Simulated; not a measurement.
# Charge state −1 of C_Si in SiO2 (P3_121)

One charge state (−1) of a substitutional impurity in SiO2 (P3_121), run in a cell of 72 host atoms with 1 Si taken out and 1 C put in.

Method: plane-wave PAW DFT, r2SCAN; relaxation and single points of a defect supercell at fixed charge in a uniform background.

## 1. The structure

The cell holds 72 atoms: 23 Si, 48 O and 1 C. Its edges and angles: a = 9.842 Å, b = 9.842 Å, c = 10.833 Å, α = 90.0°, β = 90.0°, γ = 120.0°. It derives from SiO2 (space group P3_121). Nearest the centre at fractional (0.266, 0.266, 0.500): C10 at 0.00 Å, O9 at 1.61 Å, O14 at 1.61 Å, O16 at 1.62 Å, O4 at 1.62 Å, Si30 at 3.06 Å, Si38 at 3.06 Å, Si12 at 3.06 Å. The cell carries charge −1.

Structure file:

```xyz
72
Lattice="9.8422 0.0000 0.0000 -4.9211 8.5236 0.0000 0.0000 0.0000 10.8331" Properties=species:S:1:pos:R:3 pbc="T T T"
Si    1.3066    2.2631    0.0000
Si   -1.1539    1.9987    3.6110
Si    2.3079    0.0000    1.8055
O     0.3072    1.7610    4.2497
O     0.7818    3.6474    0.6387
O    -1.0891    3.1152    2.4442
O     1.3715    1.1466    1.1668
O     3.2424    0.6144    2.9723
O     2.7678    2.5008    4.7778
C     1.3066    2.2631    5.4165
Si   -1.1539    1.9987    9.0276
Si    2.3079    0.0000    7.2220
O     0.3072    1.7610    9.6663
O     0.7818    3.6474    6.0552
O    -1.0891    3.1152    7.8608
O     1.3715    1.1466    6.5833
O     3.2424    0.6144    8.3889
O     2.7678    2.5008   10.1944
Si   -1.1539    6.5249    0.0000
Si   -3.6145    6.2605    3.6110
Si   -0.1527    4.2618    1.8055
O    -2.1533    6.0228    4.2497
O    -1.6787    7.9092    0.6387
O    -3.5496    7.3770    2.4442
O    -1.0891    5.4084    1.1668
O     0.7818    4.8762    2.9723
O     0.3072    6.7626    4.7778
Si   -1.1539    6.5249    5.4165
Si   -3.6145    6.2605    9.0276
Si   -0.1527    4.2618    7.2220
O    -2.1533    6.0228    9.6663
O    -1.6787    7.9092    6.0552
O    -3.5496    7.3770    7.8608
O    -1.0891    5.4084    6.5833
O     0.7818    4.8762    8.3889
O     0.3072    6.7626   10.1944
Si    6.2277    2.2631    0.0000
Si    3.7672    1.9987    3.6110
Si    7.2290    0.0000    1.8055
O     5.2283    1.7610    4.2497
O     5.7029    3.6474    0.6387
O     3.8320    3.1152    2.4442
O     6.2926    1.1466    1.1668
O     8.1635    0.6144    2.9723
O     7.6889    2.5008    4.7778
Si    6.2277    2.2631    5.4165
Si    3.7672    1.9987    9.0276
Si    7.2290    0.0000    7.2220
O     5.2283    1.7610    9.6663
O     5.7029    3.6474    6.0552
O     3.8320    3.1152    7.8608
O     6.2926    1.1466    6.5833
O     8.1635    0.6144    8.3889
O     7.6889    2.5008   10.1944
Si    3.7672    6.5249    0.0000
Si    1.3066    6.2605    3.6110
Si    4.7684    4.2618    1.8055
O     2.7678    6.0228    4.2497
O     3.2424    7.9092    0.6387
O     1.3715    7.3770    2.4442
O     3.8320    5.4084    1.1668
O     5.7029    4.8762    2.9723
O     5.2283    6.7626    4.7778
Si    3.7672    6.5249    5.4165
Si    1.3066    6.2605    9.0276
Si    4.7684    4.2618    7.2220
O     2.7678    6.0228    9.6663
O     3.2424    7.9092    6.0552
O     1.3715    7.3770    7.8608
O     3.8320    5.4084    6.5833
O     5.7029    4.8762    8.3889
O     5.2283    6.7626   10.1944
```

The host's dielectric constants go in as inputs: (2.49, 2.49, 2.52) for the electrons alone, (4.64, 4.64, 4.86) with the ions, computed on the host (DFPT, PBEsol, on the r2SCAN cell), and a cell off the functional's own equilibrium shifts the ionic part.

The cell's shortest repeat is 9.8 Å.

The run is spin-polarised, with the moment locked to 1 μB.

## 2. Geometry, r2SCAN

Each atom starts 0.05 Å or so off its site in a random direction: a symmetric start keeps its symmetry, and would miss off-centre moves and Jahn–Teller distortions. Forces are taken at one point at (¼, ¼, ¼). The cell holds 1 electron more than the neutral one, with a uniform background that keeps it neutral on the whole. The electron count is odd, so at least one spin is unpaired; this run locks the moment at 1 μB.

Input file qm1_M1.relax/input.yaml:

```yaml
crystal:
  lattice:
    - [4.92110207, 0.0, 0.0]
    - [-2.46055103, 4.2617994, 0.0]
    - [0.0, 0.0, 5.41653476]
  atoms:
    - { symbol: Si, position: [0.53102872, 0.53102872, 0.0] }
    - { symbol: Si, position: [0.0, 0.46897128, 0.66666667] }
    - { symbol: Si, position: [0.46897128, 0.0, 0.33333333] }
    - { symbol: O, position: [0.26903805, 0.413213, 0.78458424] }
    - { symbol: O, position: [0.586787, 0.85582505, 0.11791757] }
    - { symbol: O, position: [0.14417495, 0.73096195, 0.4512509] }
    - { symbol: O, position: [0.413213, 0.26903805, 0.21541576] }
    - { symbol: O, position: [0.73096195, 0.14417495, 0.5487491] }
    - { symbol: O, position: [0.85582505, 0.586787, 0.88208243] }
  supercell: [2, 2, 2]
  defects: [{ substitution: { at: 9, symbol: C } }]
total_charge: -1
basis:
  ecutwfc: 500
  xc_grid: 2
hamiltonian:
  xc: r2scan
  pseudopotentials: { kind: paw, paw: { folder: soft_1 } }
kpoints:
  mp_grid: { grid: [1, 1, 1], shift: [0.25, 0.25, 0.25] }
magnetization:
  spin_polarized: true
  initial_magnetization: 1
  spin_locking: { lock_magnetization: hard }
scf:
  occupations: { method: fixed }
  max_iter: 100
output:
  forces: true
  charged_corrections: { epsilon: [2.49, 2.49, 2.52], static_epsilon: [4.64, 4.64, 4.86] }
relax:
  f_tol: 0.02
  max_steps: 80
  random_displacement: { amplitude: 0.05, seed: 7417 }
checkpoint:
  write: "../qm1_M1.relax.run"
  compress: false
  write_wavefunctions: true
  write_every: 100000
```

Command:

```bash
dft run input.yaml --threads 4 --pin off --max-ram 7536MiB --backend cpu --events-out ev --progress --plain --runs-dir out
```

Numbers of over 12 decimals in the logs are rounded to 6 here.

Output:

```text
[... repeated set-up lines and file paths are left out, and long positions are rounded to six places ...]
Warning: This run holds its total moment fixed (magnetization.spin_locking.lock_magnetization: hard) and mixes its density by anderson or broyden (scf.mixing.algorithm, typed or taken by auto). [...]
Engine: dft, aarch64-unknown-linux-gnu
Pseudopotentials: kind: paw
Pseudopotential: Si, paw, valence charge 4, recommended cutoff 500 eV (meta_gga), soft_1/Si.paw
Pseudopotential: O, paw, valence charge 6, recommended cutoff 500 eV (meta_gga), soft_1/O.paw
Pseudopotential: C, paw, valence charge 4, recommended cutoff 500 eV (meta_gga), soft_1/C.paw
Functional definition: r2SCAN
  parameter k0 = 0.174
  parameter k1 = 0.065
  parameter a1 = 4.9479
  exchange = r2scan_x(k0 = k0, k1 = k1, a1 = a1)
  correlation = r2scan_c
Crystal: 72 atoms, lattice volume = 908.797 Å³
Basis set: ecut = 500 eV, 23025 PW (Γ), exchange–correlation on 144×144×160 points (8 copies of the dense FFT grid, shifted against one another)
Bands: 265, of which v1, the nominal top of the filled ones, is band 193 counted from 1 (192 counted from 0)
Symmetry: 1 space group operations
k-points: 1
Non-local potential: Si, projectors of the file, l = 0: 2, l = 1: 2, l = 2: 1
Non-local potential: O, projectors of the file, l = 0: 2, l = 1: 2, l = 2: 1
Non-local potential: C, projectors of the file, l = 0: 2, l = 1: 2, l = 2: 1
PAW form: soft (Blöchl's): semilocal exchange-correlation on the pseudo side does not see the compensation charge
PAW frozen core: Si, regenerated for the run's functional (the file was generated under x = pbe(κ = 0.804, μ = 0.219515), c = pbe(β = 0.066725))
PAW frozen core: O, regenerated for the run's functional (the file was generated under x = pbe(κ = 0.804, μ = 0.219515), c = pbe(β = 0.066725))
PAW frozen core: C, regenerated for the run's functional (the file was generated under x = pbe(κ = 0.804, μ = 0.219515), c = pbe(β = 0.066725))
PAW one-centre angular grid: Si, 302 points (default); XC on 160 Gauss nodes
PAW one-centre angular grid: O, 302 points (default); XC on 160 Gauss nodes
PAW one-centre angular grid: C, 302 points (default); XC on 219 of its mesh's 2255 points in the sphere
Initial density: superposition of atomic densities (chi_scale 0.1, normalization cell, long waves kept (reshape's long-wave potential 0.18 eV rms))
Starting moments: Σ|m| = 1 μB on 72 of 72 sites
Initial wavefunctions: pseudopotential atomic-orbital guess
Functional: x = r2scan, c = r2scan; τ floored in thin density (d = 2e-4 eV/Å³)
SCF iter   1: F=—  HF=-42339.751088 eV  |F-HF|=—  |Δ(HF+E_count)|=         —  Δρ=6.33e-2 (↑6.21e-2 ↓6.33e-2)  dr2=1.31e2  dr2_τ=3.91e0  dr2_m=3.31e-2  M=1.000 μB ∫|m|=1.004 μB  β_m=1.20  ethr=3.10e-3  ⟨swp⟩=6.0  Hψ=1734  notcnv=0  defer=140
preconditioner: auto → Resta (q_TF=auto, 2.364 Å⁻¹)  ε∞=2.9  [insulator: Δε(μ)=0.390 eV  Ē_g=15.023 eV  n_scr=212 (ndim 8)  ℏωp=20.9 eV  f_vac=0.006  ε∞_Penn≈2.9]
spin=Collinear: Resta preconditioning applied to the charge; magnetization (m = ρ↑ − ρ↓) channel mixes plain (no charge-response kernel on spin).
SCF iter   2: F=—  HF=-42315.562988 eV  |F-HF|=—  |Δ(HF+E_count)|=    2.42e1  Δρ=3.17e-2 (↑3.17e-2 ↓3.16e-2)  dr2=3.39e1  dr2_τ=3.92e-1  dr2_m=6.72e-2  M=1.000 μB ∫|m|=1.080 μB  β_m=1.20  ethr=3.10e-3  ⟨swp⟩=3.0  Hψ=950  notcnv=0  defer=138  κ⁻¹=1.0e0(r=1)
SCF iter   3: F=—  HF=-42313.232944 eV  |F-HF|=—  |Δ(HF+E_count)|=    2.33e0  Δρ=1.63e-2 (↑1.62e-2 ↓1.63e-2)  dr2=5.03e0  dr2_τ=8.82e-2  dr2_m=2.44e-2  M=1.000 μB ∫|m|=1.193 μB  β_m=1.20  ethr=3.10e-3  ⟨swp⟩=3.0  Hψ=919  notcnv=0  defer=136  κ⁻¹=6.0e-2(r=2)
SCF iter   4: F=—  HF=-42313.947823 eV  |F-HF|=—  |Δ(HF+E_count)|=   7.15e-1  Δρ=1.00e-2 (↑1.00e-2 ↓1.00e-2)  dr2=1.58e0  dr2_τ=3.67e-2  dr2_m=5.01e-3  M=1.000 μB ∫|m|=1.115 μB  β_m=1.20  ethr=1.31e-3  ⟨swp⟩=2.0  Hψ=478  notcnv=0  defer=140  κ⁻¹=9.0e-3(r=3)
SCF iter   5: F=—  HF=-42314.244852 eV  |F-HF|=—  |Δ(HF+E_count)|=   2.97e-1  Δρ=1.88e-3 (↑1.88e-3 ↓1.86e-3)  dr2=8.23e-2  dr2_τ=1.78e-3  dr2_m=3.34e-3  M=1.000 μB ∫|m|=1.107 μB  β_m=1.20  ethr=4.09e-4  ⟨swp⟩=3.0  Hψ=648  notcnv=0  defer=141  κ⁻¹=1.4e-3(r=4)
SCF iter   6: F=—  HF=-42314.278592 eV  |F-HF|=—  |Δ(HF+E_count)|=   3.37e-2  Δρ=1.01e-3 (↑9.53e-4 ↓1.01e-3)  dr2=2.48e-2  dr2_τ=5.63e-4  dr2_m=2.93e-4  M=1.000 μB ∫|m|=1.109 μB  β_m=1.20  ethr=2.14e-5  ⟨swp⟩=2.5  Hψ=840  notcnv=0  defer=141  κ⁻¹=2.4e-4(r=5)
SCF iter   7: F=—  HF=-42314.290095 eV  |F-HF|=—  |Δ(HF+E_count)|=   1.15e-2  Δρ=5.48e-4 (↑5.32e-4 ↓5.48e-4)  dr2=6.22e-3  dr2_τ=1.56e-4  dr2_m=1.49e-4  M=1.000 μB ∫|m|=1.113 μB  β_m=1.20  ethr=6.45e-6  ⟨swp⟩=3.0  Hψ=713  notcnv=0  defer=141  κ⁻¹=3.9e-5(r=6)
SCF iter   8: F=—  HF=-42314.294800 eV  |F-HF|=—  |Δ(HF+E_count)|=   4.71e-3  Δρ=3.01e-4 (↑3.01e-4 ↓2.86e-4)  dr2=2.05e-3  dr2_τ=4.31e-5  dr2_m=3.50e-5  M=1.000 μB ∫|m|=1.111 μB  β_m=1.20  ethr=1.62e-6  ⟨swp⟩=3.0  Hψ=767  notcnv=0  defer=141  κ⁻¹=1.4e-5(r=7)
SCF iter   9: F=—  HF=-42314.296074 eV  |F-HF|=—  |Δ(HF+E_count)|=   1.27e-3  Δρ=1.59e-4 (↑1.45e-4 ↓1.59e-4)  dr2=6.06e-4  dr2_τ=9.04e-6  dr2_m=6.04e-6  M=1.000 μB ∫|m|=1.111 μB  β_m=1.20  ethr=5.33e-7  ⟨swp⟩=3.0  Hψ=779  notcnv=0  defer=141  κ⁻¹=3.3e-6(r=8)
SCF iter  10: F=—  HF=-42314.296486 eV  |F-HF|=—  |Δ(HF+E_count)|=   4.12e-4  Δρ=6.76e-5 (↑6.76e-5 ↓6.55e-5)  dr2=7.93e-5  dr2_τ=1.82e-6  dr2_m=1.12e-5  M=1.000 μB ∫|m|=1.111 μB  β_m=1.20  ethr=1.57e-7  ⟨swp⟩=2.5  Hψ=707  notcnv=0  defer=141  κ⁻¹=2.3e-6(r=8)
SCF iter  11: F=—  HF=-42314.296568 eV  |F-HF|=—  |Δ(HF+E_count)|=   8.15e-5  Δρ=4.43e-5 (↑4.43e-5 ↓3.17e-5)  dr2=3.37e-5  dr2_τ=6.26e-7  dr2_m=2.50e-6  M=1.000 μB ∫|m|=1.111 μB  β_m=1.20  ethr=2.06e-8  ⟨swp⟩=3.0  Hψ=713  notcnv=0  defer=141  κ⁻¹=7.1e-6(r=8)
SCF iter  12: F=—  HF=-42314.296580 eV  |F-HF|=—  |Δ(HF+E_count)|=   1.19e-5  Δρ=2.11e-5 (↑2.06e-5 ↓2.11e-5)  dr2=1.06e-5  dr2_τ=2.01e-7  dr2_m=7.82e-8  M=1.000 μB ∫|m|=1.111 μB  β_m=1.20  ethr=8.75e-9  ⟨swp⟩=3.0  Hψ=709  notcnv=0  defer=141  κ⁻¹=3.1e-6(r=8)
SCF iter  13: F=—  HF=-42314.296586 eV  |F-HF|=—  |Δ(HF+E_count)|=   6.15e-6  Δρ=1.09e-5 (↑9.76e-6 ↓1.09e-5)  dr2=2.05e-6  dr2_τ=6.24e-8  dr2_m=1.62e-7  M=1.000 μB ∫|m|=1.111 μB  β_m=1.20  ethr=2.60e-9  ⟨swp⟩=4.0  Hψ=1502  notcnv=0  κ⁻¹=3.0e-5(r=8)
SCF iter  14: F=-42314.296587 eV  HF=-42314.296587 eV  |F-HF|=1.47e-7  |Δ(HF+E_count)|=   1.38e-6  Δρ=6.45e-6 (↑6.45e-6 ↓5.13e-6)  dr2=7.49e-7  dr2_τ=1.89e-8  dr2_m=3.81e-8  M=1.000 μB ∫|m|=1.111 μB  ethr=5.31e-10  ⟨swp⟩=3.5  Hψ=1224  notcnv=0
SCF 1 converged in 14 iterations: F = -42314.296587 eV  dr2 = 7.49e-7
[...]
relax step  13: F+E_penalty+E_count = -42319.56889413 eV  Δ(F+E_penalty+E_count) = -3.507e-3 eV  max|allowed force component| = 6.073e-2 eV/Å  Δτ_max = 0.0499 Å  (9 SCF iters, dr2 threshold 5.23e-7 eV, accepted)
relax step  14: F+E_penalty+E_count = -42319.57051979 eV  Δ(F+E_penalty+E_count) = -1.626e-3 eV  max|allowed force component| = 3.306e-2 eV/Å  Δτ_max = 0.0300 Å  (7 SCF iters, dr2 threshold 2.74e-6 eV, accepted)
relax step  15: F+E_penalty+E_count = -42319.57092200 eV  Δ(F+E_penalty+E_count) = -4.022e-4 eV  max|allowed force component| = 6.634e-2 eV/Å  Δτ_max = 0.0200 Å  (9 SCF iters, accepted)
relax step  16: F+E_penalty+E_count = -42319.57131299 eV  Δ(F+E_penalty+E_count) = -3.910e-4 eV  max|allowed force component| = 1.433e-2 eV/Å  Δτ_max = 0.0060 Å  (6 SCF iters, dr2 threshold 1.30e-6 eV, accepted)
iter 1 solved again at ethr=9.01e-11 eV; its pass at ethr=3.10e-3 eV (dr2=3.47e-7 eV) is discarded
SCF iter   1: F=—  HF=-42319.571313 eV  |F-HF|=—  |Δ(HF+E_count)|=         —  Δρ=3.97e-6 (↑3.97e-6 ↓3.70e-6)  dr2=3.47e-7  dr2_τ=7.85e-9  dr2_m=7.60e-9  M=1.000 μB ∫|m|=1.097 μB  β_m=1.20  ethr=9.01e-11  ⟨swp⟩=1.0  Hψ=1212  notcnv=0  defer=136
SCF iter   2: F=—  HF=-42319.571313 eV  |F-HF|=—  |Δ(HF+E_count)|=   1.20e-7  Δρ=2.63e-6 (↑2.63e-6 ↓2.62e-6)  dr2=1.81e-7  dr2_τ=3.43e-9  dr2_m=2.32e-10  M=1.000 μB ∫|m|=1.097 μB  β_m=1.20  ethr=9.01e-11  ⟨swp⟩=2.0  Hψ=731  notcnv=0  defer=136  κ⁻¹=1.0e0(r=1)
SCF iter   3: F=-42319.571313 eV  HF=-42319.571313 eV  |F-HF|=4.58e-8  |Δ(HF+E_count)|=   1.45e-7  Δρ=1.21e-6 (↑1.21e-6 ↓1.20e-6)  dr2=4.55e-8  dr2_τ=7.56e-10  dr2_m=3.31e-10  M=1.000 μB ∫|m|=1.097 μB  ethr=2.60e-11  ⟨swp⟩=4.0  Hψ=1551  notcnv=0
SCF 17 converged in 3 iterations: F = -42319.571313 eV  dr2 = 4.55e-8
relax step  17: F+E_penalty+E_count = -42319.57131307 eV  Δ(F+E_penalty+E_count) = -8.444e-8 eV  max|allowed force component| = 1.434e-2 eV/Å  Δτ_max = 0.0000 Å  (3 SCF iters, accepted)
NSCF: frozen V_eff on 1 k-points
the band table was solved once a step of the walk had ended and its energy, with any forces and stress, was formed, with the checks that follow a solve (2937 applications of the Hamiltonian). They found nothing against the state; [...]
iter 1 solved again at ethr=1.18e-11 eV; its pass at ethr=3.10e-3 eV (dr2=4.55e-8 eV) is discarded
SCF iter   1: F=—  HF=-42319.571313 eV  |F-HF|=—  |Δ(HF+E_count)|=         —  Δρ=1.21e-6 (↑1.21e-6 ↓1.20e-6)  dr2=4.55e-8  dr2_τ=7.56e-10  dr2_m=3.31e-10  M=1.000 μB ∫|m|=1.097 μB  β_m=1.20  ethr=1.18e-11  ⟨swp⟩=1.0  Hψ=1472  notcnv=0
SCF iter   2: F=-42319.571313 eV  HF=-42319.571313 eV  |F-HF|=2.86e-8  |Δ(HF+E_count)|=   2.06e-8  Δρ=9.04e-7 (↑9.04e-7 ↓9.04e-7)  dr2=2.79e-8  dr2_τ=3.91e-10  dr2_m=1.23e-11  M=1.000 μB ∫|m|=1.097 μB  ethr=1.18e-11  ⟨swp⟩=3.0  Hψ=1070  notcnv=0
SCF 18 converged in 2 iterations: F = -42319.571313 eV  dr2 = 2.79e-8
NSCF: frozen V_eff on 1 k-points
the band table was solved once a step of the walk had ended and its energy, with any forces and stress, was formed, with the checks that follow a solve (1861 applications of the Hamiltonian). They found nothing against the state; [...]
SCF converged after 2 iterations
Stability not checked: this state was not tested for a lower state beside it, because the mixer in use, unlike msr1, does not test its closes by its own steps (another_mixer; see scf.mixing.algorithm and scf.lower_state_search)
Magnetization: 1.0000 μB (193.0000 up, 192.0000 down)
Absolute magnetization: 1.1001 μB (∫|ρ↑−ρ↓|, with the PAW one-centre terms)
Spin contamination: 0.0043 ħ² per cell (⟨S²⟩ above its minimum at these occupations)
Per-site moments (μB) at R_I (Å): [(7.4674405611108e-6, 0.663079), (0.00197351, 0.666125), (0.000126934, 0.663265), [... 69 left out ...]
Free energy (F): -42319.571313 eV
Harris-Foulkes:  -42319.571313 eV  (|F-HF|=2.86e-8)
Internal energy: -42319.571313 eV  (E = F + TS)
E sigma→0 (E₀):  -42319.571313 eV
Fermi energy:    6.346781 (↑ 6.346781, ↓ 3.985714) eV
--- Per-component energies (eV) ---
  E_band       = -1980.104907
  E_kinetic    = 9445.921718
  E_local      = -23755.061260  (includes V_loc(G=0)·N_el)
  E_nonlocal   = 2995.330696
  E_hartree    = 8729.399186
  E_xc         = -4718.230274
  E_vxc        = -6240.394780  (∫ρ·V_xc dr)
  E_paw        = -19986.951247  (= ΣΔE_a)
  E_vpaw       = -2275.649737  (= ΣTr[D̂ρ^β])
  E_aug_tail   = 0.013536  (compensation charges beyond the density's cutoff)
  E_vtau       = 390.937137  (kinetic-family band-sum trace: ∫τ·v_τ [+ j·A + Jᵃ·Aᵃ] dr)
  E_ewald      = -15026.677759
  E_core_change = -3.315909  (= ΣΔE_core)
  E_smearing   = -0.000000  (= −TS)
  E_closure    = 0.000000  (closes the sum)
  E_deformation_potential = -11.708434  (in the stress; not in F)
  Σ components = -42319.571313   (vs F -42319.571313, Δ=0.00e0)
--- Forces (eV/Å), atoms counted from 1 ---
  atom   1  Si    -0.00085027     0.00133823     0.00298380
  atom   2  Si     0.00754576     0.00078484     0.00043165
  [... 1 atom left out ...]
  atom   4  O      0.00367163    -0.00179618    -0.00005611
  [... 4 atoms left out ...]
  atom   9  O      0.00600449    -0.00182098    -0.00369381
  atom  10  C     -0.01393439     0.00692822    -0.00640170
  [... 1 atom left out ...]
  atom  12  Si     0.00189934    -0.00461047    -0.00248218
  [... 1 atom left out ...]
  atom  14  O     -0.00117991     0.00189855     0.00793648
  [... 1 atom left out ...]
  atom  16  O      0.00343956    -0.00097073     0.00198221
  [... 13 atoms left out ...]
  atom  30  Si     0.00090373     0.00429002    -0.01353470
  [... 1 atom left out ...]
  atom  32  O      0.00115132    -0.00057298     0.00004999
  [... 5 atoms left out ...]
  atom  38  Si    -0.00236104    -0.00327620     0.00317665
  [... 34 atoms left out ...]
  max |Σ_I F_I| component: 4.77e-3 eV/Å
--- Charged-cell corrections in eV (Makov–Payne, q = -1.000 e, ε = [4.640, 4.640, 4.860]) ---
  F (periodic)     = -42319.571313  (uncorrected; the corrections below are reported, never added to it)
  E_corr1          = +0.447975  (monopole, q²α_M/2ε̄L, of the cell on which ε is isotropic)
  F Makov-Payne    = -42319.123339  (F + E_corr1; no measured alignment; for a localised charge, not one spread in a band: unchecked)
  no potential alignment in this run, which stands beside a crystal: run the host's input off dft write-host-input, and read the two finished runs by dft place-levels (neither reads a slab, a wire or a sheet, whose cell leaves a vacuum)
--- Band table (eV) ---
  k-point 0 ↑: bands = ["-19.4397", "-18.3671", "-18.2534", "-18.1944", [... 257 left out ...] "14.8207", "14.8751", "14.9115", "14.9491"]
  k-point 0 ↓: bands = ["-19.2220", "-18.3656", "-18.2498", "-18.1936", [... 257 left out ...] "14.8447", "14.8887", "14.9340", "14.9607"]
--- Relaxed structure (17 steps of the walk, 17 accepted, 0 SCFs on fresh bases) ---
  F+E_penalty+E_count = -42319.57131307 eV   max|allowed force component| = 1.434e-2 eV/Å
  atoms:
    - { symbol: Si, position: [0.262050, 0.261306, -0.001958] }
    - { symbol: Si, position: [0.017531, 0.229079, 0.345007] }
    [... 1 atom left out ...]
    - { symbol: O, position: [0.140930, 0.176505, 0.396548] }
    [... 4 atoms left out ...]
    - { symbol: O, position: [0.397350, 0.259185, 0.452628] }
    - { symbol: C, position: [0.251330, 0.228372, 0.489282] }
    [... 1 atom left out ...]
    - { symbol: Si, position: [0.231904, 0.008012, 0.655543] }
    [... 1 atom left out ...]
    - { symbol: O, position: [0.271821, 0.480728, 0.519332] }
    [... 1 atom left out ...]
    - { symbol: O, position: [0.197338, 0.139356, 0.594745] }
    [... 13 atoms left out ...]
    - { symbol: Si, position: [0.233864, 0.515406, 0.650466] }
    [... 1 atom left out ...]
    - { symbol: O, position: [0.286239, 0.938226, 0.544041] }
    [... 5 atoms left out ...]
    - { symbol: Si, position: [0.487756, 0.228462, 0.340181] }
    [... 34 atoms left out ...]
```

Wall time 8.5 min (4 threads of Arm Neoverse V2, shared host); peak memory 3.6 GiB; 34 min of CPU time.

Relaxation path:

| step | energy less that of the first step (eV) | largest force component (eV/Å) |
| --- | --- | --- |
| 1 | 0.0000 | 3.8968 |
| 2 | -1.9521 | 2.3749 |
| 3 | -3.8356 | 2.4322 |
| 4 | -4.2227 | 2.5946 |
| 5 | -4.7204 | 1.3105 |
| 6 | -5.1019 | 0.8911 |
| 7 | -5.1884 | 0.2263 |
| 8 | -5.2040 | 0.5438 |
| 9 | -5.2398 | 0.1528 |
| 10 | -5.2527 | 0.1876 |
| 11 | -5.2664 | 0.0609 |
| 12 | -5.2688 | 0.0704 |
| 13 | -5.2723 | 0.0607 |
| 14 | -5.2739 | 0.0331 |
| 15 | -5.2743 | 0.0663 |
| 16 | -5.2747 | 0.0143 |
| 17 | -5.2747 | 0.0143 |

The atoms that moved most (Å, from the sites as typed, ahead of the random displacement, the mean shift of all atoms taken out):

| atom | dx | dy | dz | length |
| --- | --- | --- | --- | --- |
| O14 | -0.474 | 0.452 | -0.428 | 0.782 |
| O34 | -0.142 | 0.313 | 0.286 | 0.447 |
| O9 | -0.134 | -0.290 | 0.127 | 0.344 |
| C10 | 0.042 | -0.315 | -0.115 | 0.338 |
| O4 | 0.210 | -0.255 | 0.047 | 0.334 |
| O6 | 0.177 | 0.028 | 0.203 | 0.271 |
| O44 | 0.233 | 0.022 | -0.057 | 0.241 |
| Si2 | 0.198 | -0.045 | 0.128 | 0.239 |

The largest force component ends at 0.0143 eV/Å, within the tolerance of 0.02 eV/Å. The energy fell by 5.27 eV, counted from the randomly displaced start.

Neighbours of C10 at the end:

| atom | distance (Å) |
| --- | --- |
| O9 | 1.371 |
| O16 | 1.375 |
| O4 | 1.377 |
| O14 | 2.411 |
| Si12 | 2.751 |
| Si2 | 2.785 |
| Si38 | 2.832 |
| O32 | 3.099 |

(Continued in part 2 of 2.)

[Logs are printed without paths, hosts, clocks, repeated set-up lines and the standing remarks that a program may print on its own settings, such as how far it seeks lower states.]

[Hosts, paths, dates, database ids (printed as entryN), source tags and the programs' standing remarks are cut or masked in the printed files.]

[A defect's name tells the site on which it was built; relaxed atoms can leave that site.]

[For some hosts the program warned that the k-mesh of the response run may be too coarse for force constants and the static dielectric constant; such warnings are not shown here.]
